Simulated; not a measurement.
# V_B in BP (F-43m), charge −2

One charge state (−2) of a vacancy in BP (F-43m), run in a cell of 54 host atoms with 1 B taken out.

Main program and level: unnamed code; plane-wave PAW DFT, r2SCAN; relaxation and single points of a defect supercell at fixed charge in a uniform background.

**1. Starting point**

The cell holds 53 atoms: 26 B and 27 P. Its edges and angles: a = 9.479 Å, b = 9.479 Å, c = 9.479 Å, α = 60.0°, β = 60.0°, γ = 60.0°. It derives from BP (space group F-43m). Nearest the centre at fractional (0.667, 0.333, 0.667): P22 at 1.93 Å, P40 at 1.93 Å, P28 at 1.93 Å, P24 at 1.93 Å, B41 at 3.16 Å, B37 at 3.16 Å, B35 at 3.16 Å, B43 at 3.16 Å. The cell carries charge −2.

Coordinates:

```xyz
53
Lattice="0.0000 6.7025 6.7025 6.7025 0.0000 6.7025 6.7025 6.7025 0.0000" Properties=species:S:1:pos:R:3 pbc="T T T"
B     0.0000    0.0000    0.0000
P     3.3512    3.3512    3.3512
B     2.2342    2.2342    0.0000
P     5.5854    5.5854    3.3512
B     4.4683    4.4683    0.0000
P     7.8196    7.8196    3.3512
B     2.2342    0.0000    2.2342
P     5.5854    3.3512    5.5854
B     4.4683    2.2342    2.2342
P     7.8196    5.5854    5.5854
B     6.7025    4.4683    2.2342
P    10.0537    7.8196    5.5854
B     4.4683    0.0000    4.4683
P     7.8196    3.3512    7.8196
B     6.7025    2.2342    4.4683
P    10.0537    5.5854    7.8196
B     8.9367    4.4683    4.4683
P    12.2879    7.8196    7.8196
B     0.0000    2.2342    2.2342
P     3.3512    5.5854    5.5854
B     2.2342    4.4683    2.2342
P     5.5854    7.8196    5.5854
B     4.4683    6.7025    2.2342
P     7.8196   10.0537    5.5854
B     2.2342    2.2342    4.4683
P     5.5854    5.5854    7.8196
B     4.4683    4.4683    4.4683
P     7.8196    7.8196    7.8196
B     6.7025    6.7025    4.4683
P    10.0537   10.0537    7.8196
B     4.4683    2.2342    6.7025
P     7.8196    5.5854   10.0537
B     6.7025    4.4683    6.7025
P    10.0537    7.8196   10.0537
B     8.9367    6.7025    6.7025
P    12.2879   10.0537   10.0537
B     0.0000    4.4683    4.4683
P     3.3512    7.8196    7.8196
B     2.2342    6.7025    4.4683
P     5.5854   10.0537    7.8196
B     4.4683    8.9367    4.4683
P     7.8196   12.2879    7.8196
B     2.2342    4.4683    6.7025
P     5.5854    7.8196   10.0537
B     4.4683    6.7025    6.7025
P     7.8196   10.0537   10.0537
P    10.0537   12.2879   10.0537
B     4.4683    4.4683    8.9367
P     7.8196    7.8196   12.2879
B     6.7025    6.7025    8.9367
P    10.0537   10.0537   12.2879
B     8.9367    8.9367    8.9367
P    12.2879   12.2879   12.2879
```

Screening for the image-charge correction: ε∞ = 9.31, ε0 = 9.42, computed on the host (DFPT, PBEsol, on the r2SCAN cell), and a cell off the functional's own equilibrium shifts the ionic part.

The relaxed host is scaled by −1.5 % along all axes; the dielectric constants are those of the unstrained host.

The cell's shortest repeat is 9.5 Å.

The run is spin-polarised, with the moment locked to 1 μB.

**2. Relaxing the atoms, r2SCAN**

Random displacements of about 0.05 Å break the site symmetry at the start, so that the relaxation can reach a distorted minimum if there is one. Forces are taken on a 2×2×2 shifted mesh. The cell holds 2 electrons more than the neutral one, with a uniform background that keeps it neutral on the whole. The electron count is odd, so at least one spin is unpaired; this run locks the moment at 1 μB.

The input, qm2_M1.relax/input.yaml:

```yaml
crystal:
  lattice:
    - [0.0, 2.23416263, 2.23416263]
    - [2.23416263, 0.0, 2.23416263]
    - [2.23416263, 2.23416263, 0.0]
  atoms:
    - { symbol: B, position: [0.0, 0.0, 0.0] }
    - { symbol: P, position: [0.75, 0.75, 0.75] }
  supercell: [3, 3, 3]
  defects: [{ vacancy: 46 }]
total_charge: -2
basis:
  ecutwfc: 500
  xc_grid: 2
hamiltonian:
  xc: r2scan
  pseudopotentials: { kind: paw, paw: { folder: soft_1 } }
kpoints:
  mp_grid: { grid: [2, 2, 2], shift: [0.5, 0.5, 0.5] }
magnetization:
  spin_polarized: true
  initial_magnetization: 1
  spin_locking: { lock_magnetization: hard }
scf:
  occupations: { method: fixed }
  max_iter: 80
output:
  forces: true
  charged_corrections: { epsilon: 9.31, static_epsilon: 9.42 }
relax:
  f_tol: 0.02
  max_steps: 80
  random_displacement: { amplitude: 0.05, seed: 8797 }
checkpoint:
  write: "../qm2_M1.relax.run"
  compress: false
  write_wavefunctions: true
  write_every: 100000
```

Command:

```console
> dft run input.yaml --threads 4 --pin off --max-ram 7536MiB --backend cpu --events-out ev --progress --plain --runs-dir out
```

Numbers of over 12 decimals in the logs are rounded to 6 here.

Output:

```text
[... repeated set-up lines and file paths are left out, and long positions are rounded to six places ...]
Warning: This run holds its total moment fixed (magnetization.spin_locking.lock_magnetization: hard) and mixes its density by anderson or broyden (scf.mixing.algorithm, typed or taken by auto). [...]
Engine: dft, aarch64-unknown-linux-gnu
Pseudopotentials: kind: paw
Pseudopotential: B, paw, valence charge 3, recommended cutoff 500 eV (meta_gga), soft_1/B.paw
Pseudopotential: P, paw, valence charge 5, recommended cutoff 500 eV (meta_gga), soft_1/P.paw
Functional definition: r2SCAN
  parameter k0 = 0.174
  parameter k1 = 0.065
  parameter a1 = 4.9479
  exchange = r2scan_x(k0 = k0, k1 = k1, a1 = a1)
  correlation = r2scan_c
Crystal: 53 atoms, lattice volume = 602.196 Å³
Basis set: ecut = 500 eV, 15353 PW (Γ), exchange–correlation on 144×144×144 points (8 copies of the dense FFT grid, shifted against one another)
Bands: 161, of which v1, the nominal top of the filled ones, is band 108 counted from 1 (107 counted from 0)
Symmetry: 1 space group operations
k-points: 4 of 8 (time reversal used)
Non-local potential: B, projectors of the file, l = 0: 2, l = 1: 2, l = 2: 1
Non-local potential: P, projectors of the file, l = 0: 2, l = 1: 2, l = 2: 1
PAW form: soft (Blöchl's): semilocal exchange-correlation on the pseudo side does not see the compensation charge
PAW frozen core: B, regenerated for the run's functional (the file was generated under x = pbe(κ = 0.804, μ = 0.219515), c = pbe(β = 0.066725))
PAW frozen core: P, regenerated for the run's functional (the file was generated under x = pbe(κ = 0.804, μ = 0.219515), c = pbe(β = 0.066725))
PAW one-centre angular grid: B, 302 points (default); XC on 223 of its mesh's 2233 points in the sphere
PAW one-centre angular grid: P, 302 points (default); XC on 160 Gauss nodes
Initial density: superposition of atomic densities (chi_scale 0.1, normalization cell)
Starting moments: Σ|m| = 1 μB on 53 of 53 sites
Initial wavefunctions: pseudopotential atomic-orbital guess
Functional: x = r2scan, c = r2scan; τ floored in thin density (d = 2e-4 eV/Å³)
SCF iter   1: F=—  HF=-24577.691225 eV  |F-HF|=—  |Δ(HF+E_count)|=         —  Δρ=4.47e-2 (↑4.47e-2 ↓4.47e-2)  dr2=5.22e1  dr2_τ=1.61e0  dr2_m=3.81e-2  M=1.000 μB ∫|m|=1.003 μB  β_m=1.20  ethr=3.10e-3  ⟨swp⟩=6.0  Hψ=4624  notcnv=0  defer=388
preconditioner: auto → Resta (q_TF=auto, 2.298 Å⁻¹)  ε∞=4.5  [insulator: Δε(μ)=0.031 eV  Ē_g=11.899 eV  n_scr=136 (ndim 8)  ℏωp=22.2 eV  f_vac=0.000  ε∞_Penn≈4.5]
spin=Collinear: Resta preconditioning applied to the charge; magnetization (m = ρ↑ − ρ↓) channel mixes plain (no charge-response kernel on spin).
SCF iter   2: F=—  HF=-24570.990865 eV  |F-HF|=—  |Δ(HF+E_count)|=    6.70e0  Δρ=3.08e-2 (↑3.08e-2 ↓3.08e-2)  dr2=2.35e1  dr2_τ=5.10e-2  dr2_m=8.65e-4  M=1.000 μB ∫|m|=1.077 μB  β_m=1.20  ethr=3.10e-3  ⟨swp⟩=2.0  Hψ=2219  notcnv=0  defer=397  κ⁻¹=1.0e0(r=1)
SCF iter   3: F=—  HF=-24567.194988 eV  |F-HF|=—  |Δ(HF+E_count)|=    3.80e0  Δρ=1.07e-2 (↑1.06e-2 ↓1.07e-2)  dr2=2.49e0  dr2_τ=1.06e-2  dr2_m=9.05e-4  M=1.000 μB ∫|m|=1.147 μB  β_m=1.20  ethr=3.10e-3  ⟨swp⟩=2.4  Hψ=1831  notcnv=0  defer=402  κ⁻¹=6.6e-2(r=2)
SCF iter   4: F=—  HF=-24567.098791 eV  |F-HF|=—  |Δ(HF+E_count)|=   9.62e-2  Δρ=5.28e-3 (↑5.27e-3 ↓5.28e-3)  dr2=6.77e-1  dr2_τ=2.17e-3  dr2_m=1.25e-4  M=1.000 μB ∫|m|=1.128 μB  β_m=1.20  ethr=1.16e-3  ⟨swp⟩=3.0  Hψ=1587  notcnv=0  defer=405  κ⁻¹=5.9e-3(r=3)
SCF iter   5: F=—  HF=-24567.069993 eV  |F-HF|=—  |Δ(HF+E_count)|=   2.88e-2  Δρ=9.69e-4 (↑9.45e-4 ↓9.69e-4)  dr2=1.31e-2  dr2_τ=4.27e-4  dr2_m=3.06e-4  M=1.000 μB ∫|m|=1.100 μB  β_m=1.20  ethr=3.15e-4  ⟨swp⟩=3.0  Hψ=1801  notcnv=0  defer=407  κ⁻¹=1.3e-4(r=4)
SCF iter   6: F=—  HF=-24567.074745 eV  |F-HF|=—  |Δ(HF+E_count)|=   4.75e-3  Δρ=6.80e-4 (↑6.80e-4 ↓6.73e-4)  dr2=5.28e-3  dr2_τ=1.73e-4  dr2_m=2.01e-5  M=1.000 μB ∫|m|=1.116 μB  β_m=1.20  ethr=6.11e-6  ⟨swp⟩=3.0  Hψ=1765  notcnv=0  defer=412  κ⁻¹=8.5e-5(r=5)
SCF iter   7: F=—  HF=-24567.077243 eV  |F-HF|=—  |Δ(HF+E_count)|=   2.50e-3  Δρ=3.19e-4 (↑2.97e-4 ↓3.19e-4)  dr2=1.44e-3  dr2_τ=2.72e-5  dr2_m=3.55e-5  M=1.000 μB ∫|m|=1.118 μB  β_m=1.20  ethr=2.45e-6  ⟨swp⟩=3.0  Hψ=2082  notcnv=0  defer=412  κ⁻¹=1.8e-5(r=6)
SCF iter   8: F=—  HF=-24567.077756 eV  |F-HF|=—  |Δ(HF+E_count)|=   5.13e-4  Δρ=2.15e-4 (↑1.87e-4 ↓2.15e-4)  dr2=8.69e-4  dr2_τ=8.31e-6  dr2_m=7.70e-6  M=1.000 μB ∫|m|=1.114 μB  β_m=1.20  ethr=6.72e-7  ⟨swp⟩=2.2  Hψ=1616  notcnv=0  defer=412  κ⁻¹=4.8e-6(r=7)
SCF iter   9: F=—  HF=-24567.077894 eV  |F-HF|=—  |Δ(HF+E_count)|=   1.37e-4  Δρ=8.72e-5 (↑8.72e-5 ↓7.66e-5)  dr2=7.63e-5  dr2_τ=1.55e-6  dr2_m=9.01e-6  M=1.000 μB ∫|m|=1.114 μB  β_m=1.20  ethr=4.04e-7  ⟨swp⟩=2.5  Hψ=1640  notcnv=0  defer=412  κ⁻¹=2.3e-6(r=8)
SCF iter  10: F=—  HF=-24567.077988 eV  |F-HF|=—  |Δ(HF+E_count)|=   9.46e-5  Δρ=7.83e-5 (↑2.79e-5 ↓7.83e-5)  dr2=1.02e-4  dr2_τ=6.82e-7  dr2_m=1.02e-5  M=1.000 μB ∫|m|=1.115 μB  β_m=1.20  ethr=3.55e-8  ⟨swp⟩=3.0  Hψ=1666  notcnv=0  defer=412  κ⁻¹=7.3e-7(r=8)
SCF iter  11: F=—  HF=-24567.078000 eV  |F-HF|=—  |Δ(HF+E_count)|=   1.11e-5  Δρ=4.79e-5 (↑1.87e-5 ↓4.79e-5)  dr2=4.00e-5  dr2_τ=2.98e-7  dr2_m=3.32e-6  M=1.000 μB ∫|m|=1.114 μB  β_m=1.20  ethr=3.55e-8  ⟨swp⟩=2.6  Hψ=1631  notcnv=0  defer=412  κ⁻¹=1.7e-6(r=8)
SCF iter  12: F=—  HF=-24567.078002 eV  |F-HF|=—  |Δ(HF+E_count)|=   2.62e-6  Δρ=1.16e-5 (↑8.96e-6 ↓1.16e-5)  dr2=2.83e-6  dr2_τ=7.62e-8  dr2_m=1.10e-7  M=1.000 μB ∫|m|=1.114 μB  β_m=1.20  ethr=4.65e-9  ⟨swp⟩=3.4  Hψ=4366  notcnv=0  κ⁻¹=1.5e-6(r=8)
SCF iter  13: F=—  HF=-24567.078001 eV  |F-HF|=—  |Δ(HF+E_count)|=   8.75e-7  Δρ=9.25e-6 (↑6.19e-6 ↓9.25e-6)  dr2=1.69e-6  dr2_τ=3.77e-8  dr2_m=1.14e-7  M=1.000 μB ∫|m|=1.114 μB  β_m=1.20  ethr=1.32e-9  ⟨swp⟩=4.5  Hψ=3011  notcnv=0  κ⁻¹=6.6e-5(r=8)
SCF iter  14: F=-24567.078001 eV  HF=-24567.078001 eV  |F-HF|=7.01e-8  |Δ(HF+E_count)|=   2.39e-7  Δρ=3.19e-6 (↑2.55e-6 ↓3.19e-6)  dr2=1.55e-7  dr2_τ=6.93e-9  dr2_m=1.55e-8  M=1.000 μB ∫|m|=1.114 μB  ethr=7.86e-10  ⟨swp⟩=4.5  Hψ=2991  notcnv=0
SCF 1 converged in 14 iterations: F = -24567.078001 eV  dr2 = 1.55e-7
  greatest PAW one-centre occupation: 0.788 electrons in one spin orbital (limit 2), on the P atom at site 23 (counted from 0), in its partial waves of l = 0
relax step   1: F+E_penalty+E_count = -24567.07800097 eV  Δ(F+E_penalty+E_count) = +0.000e0 eV  max|allowed force component| = 1.669e0 eV/Å  Δτ_max = 0.0000 Å  (14 SCF iters, dr2 threshold 1.00e-5 eV, accepted)
[... the SCF cycles and remarks between the steps are left out from here to the last step ...]
[...]
SCF iter   5: F=—  HF=-24568.665677 eV  |F-HF|=—  |Δ(HF+E_count)|=   1.73e-4  Δρ=2.63e-5 (↑1.98e-5 ↓2.63e-5)  dr2=1.49e-5  dr2_τ=6.38e-8  dr2_m=7.74e-7  M=1.000 μB ∫|m|=1.091 μB  β_m=1.20  ethr=9.49e-9  ⟨swp⟩=2.9  Hψ=1649  notcnv=0  defer=398  κ⁻¹=2.3e-3(r=4)
SCF iter   6: F=—  HF=-24568.665678 eV  |F-HF|=—  |Δ(HF+E_count)|=   9.00e-7  Δρ=9.17e-6 (↑7.47e-6 ↓9.17e-6)  dr2=1.43e-6  dr2_τ=6.88e-9  dr2_m=9.46e-8  M=1.000 μB ∫|m|=1.091 μB  β_m=1.20  ethr=6.91e-9  ⟨swp⟩=3.0  Hψ=1768  notcnv=0  defer=398  κ⁻¹=2.5e-4(r=5)
SCF iter   7: F=—  HF=-24568.665678 eV  |F-HF|=—  |Δ(HF+E_count)|=   4.90e-7  Δρ=5.63e-6 (↑3.23e-6 ↓5.63e-6)  dr2=4.82e-7  dr2_τ=3.63e-9  dr2_m=4.26e-8  M=1.000 μB ∫|m|=1.091 μB  β_m=1.20  ethr=6.65e-10  ⟨swp⟩=2.4  Hψ=1625  notcnv=0  defer=398  κ⁻¹=2.0e-4(r=6)
SCF iter   8: F=—  HF=-24568.665679 eV  |F-HF|=—  |Δ(HF+E_count)|=   1.95e-7  Δρ=2.18e-6 (↑1.56e-6 ↓2.18e-6)  dr2=6.62e-8  dr2_τ=4.20e-10  dr2_m=5.69e-9  M=1.000 μB ∫|m|=1.091 μB  β_m=1.20  ethr=4.65e-11  ⟨swp⟩=3.2  Hψ=4247  notcnv=0  κ⁻¹=1.1e-4(r=7)
SCF iter   9: F=—  HF=-24568.665679 eV  |F-HF|=—  |Δ(HF+E_count)|=   6.60e-8  Δρ=1.00e-6 (↑9.28e-7 ↓1.00e-6)  dr2=1.72e-8  dr2_τ=8.05e-11  dr2_m=3.06e-10  M=1.000 μB ∫|m|=1.091 μB  β_m=1.20  ethr=3.08e-11  ⟨swp⟩=5.0  Hψ=3460  notcnv=0  κ⁻¹=1.5e-5(r=8)
SCF iter  10: F=-24568.665679 eV  HF=-24568.665679 eV  |F-HF|=2.48e-9  |Δ(HF+E_count)|=   1.28e-8  Δρ=5.74e-7 (↑5.74e-7 ↓5.67e-7)  dr2=5.52e-9  dr2_τ=3.20e-11  dr2_m=4.09e-11  M=1.000 μB ∫|m|=1.091 μB  ethr=8.01e-12  ⟨swp⟩=4.0  Hψ=2902  notcnv=0
SCF 11 converged in 10 iterations: F = -24568.665679 eV  dr2 = 5.52e-9
relax step  11: F+E_penalty+E_count = -24568.66567870 eV  Δ(F+E_penalty+E_count) = -3.909e-5 eV  max|allowed force component| = 1.047e-2 eV/Å  Δτ_max = 0.0046 Å  (10 SCF iters, accepted)
NSCF: frozen V_eff on 4 k-points
the band table was solved once a step of the walk had ended and its energy, with any forces and stress, was formed, with the checks that follow a solve (7942 applications of the Hamiltonian). They found nothing against the state; [...]
iter 1 solved again at ethr=2.56e-12 eV; its pass at ethr=3.10e-3 eV (dr2=5.50e-9 eV) is discarded
SCF iter   1: F=—  HF=-24568.665679 eV  |F-HF|=—  |Δ(HF+E_count)|=         —  Δρ=5.75e-7 (↑5.75e-7 ↓5.66e-7)  dr2=5.50e-9  dr2_τ=3.20e-11  dr2_m=4.04e-11  M=1.000 μB ∫|m|=1.091 μB  β_m=1.20  ethr=2.56e-12  ⟨swp⟩=1.0  Hψ=3600  notcnv=0
SCF iter   2: F=-24568.665679 eV  HF=-24568.665679 eV  |F-HF|=1.88e-9  |Δ(HF+E_count)|=   1.28e-9  Δρ=4.34e-7 (↑4.30e-7 ↓4.34e-7)  dr2=3.13e-9  dr2_τ=1.31e-11  dr2_m=3.43e-12  M=1.000 μB ∫|m|=1.091 μB  ethr=2.56e-12  ⟨swp⟩=2.5  Hψ=2133  notcnv=0
SCF 12 converged in 2 iterations: F = -24568.665679 eV  dr2 = 3.13e-9
NSCF: frozen V_eff on 4 k-points
the band table was solved once a step of the walk had ended and its energy, with any forces and stress, was formed, with the checks that follow a solve (4812 applications of the Hamiltonian). They found nothing against the state; [...]
SCF converged after 2 iterations
Stability not checked: this state was not tested for a lower state beside it, because the mixer in use, unlike msr1, does not test its closes by its own steps (another_mixer; see scf.mixing.algorithm and scf.lower_state_search)
Magnetization: 1.0000 μB (108.0000 up, 107.0000 down)
Absolute magnetization: 1.0934 μB (∫|ρ↑−ρ↓|, with the PAW one-centre terms)
Spin contamination: 0.0057 ħ² per cell (⟨S²⟩ above its minimum at these occupations)
Per-site moments (μB) at R_I (Å): [(5.868513802690918e-5, 0.799531), (0.012962, 0.796989), (0.000404532, 0.799445), [... 50 left out ...]
Free energy (F): -24568.665679 eV
Harris-Foulkes:  -24568.665679 eV  (|F-HF|=1.88e-9)
Internal energy: -24568.665679 eV  (E = F + TS)
E sigma→0 (E₀):  -24568.665679 eV
Fermi energy:    10.746291 (↑ 10.437517, ↓ 10.746291) eV
--- Per-component energies (eV) ---
  E_band       = 591.806685
  E_kinetic    = 3296.711419
  E_local      = -1566.114757  (includes V_loc(G=0)·N_el)
  E_nonlocal   = 1054.334712
  E_hartree    = 453.022758
  E_xc         = -2746.991308
  E_vxc        = -2955.727705  (∫ρ·V_xc dr)
  E_paw        = -17356.954234  (= ΣΔE_a)
  E_vpaw       = -277.763925  (= ΣTr[D̂ρ^β])
  E_aug_tail   = 0.000007  (compensation charges beyond the density's cutoff)
  E_vtau       = 134.321435  (kinetic-family band-sum trace: ∫τ·v_τ [+ j·A + Jᵃ·Aᵃ] dr)
  E_ewald      = -7699.742037
  E_core_change = -2.932238  (= ΣΔE_core)
  E_smearing   = -0.000000  (= −TS)
  E_closure    = 0.000000  (closes the sum)
  E_deformation_potential = -33.549000  (in the stress; not in F)
  Σ components = -24568.665679   (vs F -24568.665679, Δ=0.00e0)
--- Forces (eV/Å), atoms counted from 1 ---
  atom   1  B      0.00050676    -0.00033867     0.00007468
  atom   2  P     -0.00435563     0.00728449    -0.00048937
  [... 2 atoms left out ...]
  atom   5  B      0.00159881    -0.00173944    -0.00136927
  [... 5 atoms left out ...]
  atom  11  B      0.00059936    -0.00022727    -0.00103318
  [... 10 atoms left out ...]
  atom  22  P      0.00096154     0.00068969    -0.00143772
  [... 1 atom left out ...]
  atom  24  P     -0.00808164     0.01051331    -0.00443358
  atom  25  B     -0.00068539     0.00071381     0.00023319
  [... 2 atoms left out ...]
  atom  28  P     -0.00674962    -0.00043493     0.00663328
  [... 6 atoms left out ...]
  atom  35  B      0.00093906    -0.00146722    -0.00226755
  [... 4 atoms left out ...]
  atom  40  P      0.00677139     0.00333568    -0.00250674
  [... 2 atoms left out ...]
  atom  43  B     -0.00173709    -0.00076103     0.00174355
  [... 8 atoms left out ...]
  atom  52  B      0.00045980    -0.00059777     0.00040415
  [... 1 atom left out ...]
  max |Σ_I F_I| component: 2.45e-3 eV/Å
--- Charged-cell corrections in eV (Makov–Payne, q = -2.000 e, ε = 9.420) ---
  F (periodic)     = -24568.665679  (uncorrected; the corrections below are reported, never added to it)
  E_corr1          = +1.045662  (monopole, q²α_M/2εL)
  F Makov-Payne    = -24567.620017  (F + E_corr1; no measured alignment; for a localised charge, not one spread in a band: unchecked)
  no potential alignment in this run, which stands beside a crystal: run the host's input off dft write-host-input, and read the two finished runs by dft place-levels (neither reads a slab, a wire or a sheet, whose cell leaves a vacuum)
--- Band table (eV; the first three rows and the last of 8) ---
  k-point 0 ↑: bands = ["-6.8903", "-5.8225", "-5.1714", "-5.1701", [... 153 left out ...] "16.0443", "16.0919", "16.2901", "16.2965"]
  k-point 1 ↑: bands = ["-6.5510", "-6.1591", "-5.8304", "-5.4890", [... 153 left out ...] "16.1243", "16.1883", "16.2968", "16.3779"]
  [... further k-points left out ...]
--- Relaxed structure (11 steps of the walk, 8 accepted, 0 SCFs on fresh bases) ---
  F+E_penalty+E_count = -24568.66567870 eV   max|allowed force component| = 1.047e-2 eV/Å
  atoms:
    - { symbol: B, position: [-0.001028, 0.000851, -0.000332] }
    - { symbol: P, position: [0.248961, 0.250894, 0.249159] }
    [... 2 atoms left out ...]
    - { symbol: B, position: [-0.000723, 0.002838, 0.665120] }
    [... 5 atoms left out ...]
    - { symbol: B, position: [-0.000294, 0.331605, 0.664743] }
    [... 10 atoms left out ...]
    - { symbol: P, position: [0.588029, 0.253851, 0.586961] }
    [... 1 atom left out ...]
    - { symbol: P, position: [0.585701, 0.257879, 0.905056] }
    - { symbol: B, position: [0.335565, 0.333332, -0.001137] }
    [... 2 atoms left out ...]
    - { symbol: P, position: [0.585731, 0.571931, 0.590990] }
    [... 6 atoms left out ...]
    - { symbol: B, position: [0.335590, 0.665672, 0.666496] }
    [... 4 atoms left out ...]
    - { symbol: P, position: [0.906223, 0.253446, 0.586493] }
    [... 2 atoms left out ...]
    - { symbol: B, position: [0.664324, 0.332829, 0.000446] }
    [... 8 atoms left out ...]
    - { symbol: B, position: [0.664339, 0.667271, 0.665995] }
    [... 1 atom left out ...]
```

It took 12 min on 4 threads of Arm Neoverse V1, shared host; peak memory 3.4 GiB.

Step by step:

```csv
step,energy less that of the first step (eV),largest force component (eV/Å)
1,0.0000,1.6692
2,-1.2576,0.9340
3,-1.5837,0.0942
4,-1.5756,0.1633
5,-1.5871,0.0156
6,-1.5872,0.0134
7,-1.5872,0.0419
8,-1.5875,0.0119
9,-1.5869,0.0513
10,-1.5876,0.0112
11,-1.5877,0.0105
```

Relaxation steps 4, 7, 9 were tried and not accepted.

The atoms that moved most (Å, from the sites as typed, ahead of the random displacement, the mean shift of all atoms taken out):

```csv
atom,dx,dy,dz,length
P22,0.047,0.059,0.059,0.096
P24,-0.028,-0.059,0.071,0.096
P28,-0.028,0.071,-0.058,0.096
P40,0.041,-0.046,-0.045,0.076
B50,0.015,0.027,-0.026,0.040
B37,0.016,-0.026,0.026,0.040
B29,-0.034,0.011,0.011,0.037
B11,-0.027,-0.012,-0.012,0.032
```

The largest force component ends at 0.0105 eV/Å, within the tolerance of 0.02 eV/Å. The energy fell by 1.59 eV, counted from the randomly displaced start.

The atoms nearest to the centre after the run:

```csv
atom,distance (Å)
P22,1.841
P24,1.845
P28,1.847
P40,1.854
B37,3.122
B50,3.123
B11,3.140
B5,3.143
B25,3.144
B9,3.144
B35,3.144
B29,3.148
B41,3.149
B45,3.150
B43,3.150
B52,3.151
```

(Part 1 of 2 ends here.)

[Logs are printed without paths, hosts, clocks, repeated set-up lines and the standing remarks that a program may print on its own settings, such as how far it seeks lower states.]

[Hosts, paths, dates, database ids (printed as entryN), source tags and the programs' standing remarks are cut or masked in the printed files.]

[A defect's name tells the site on which it was built; relaxed atoms can leave that site.]

[For some hosts the program warned that the k-mesh of the response run may be too coarse for force constants and the static dielectric constant; such warnings are not shown here.]
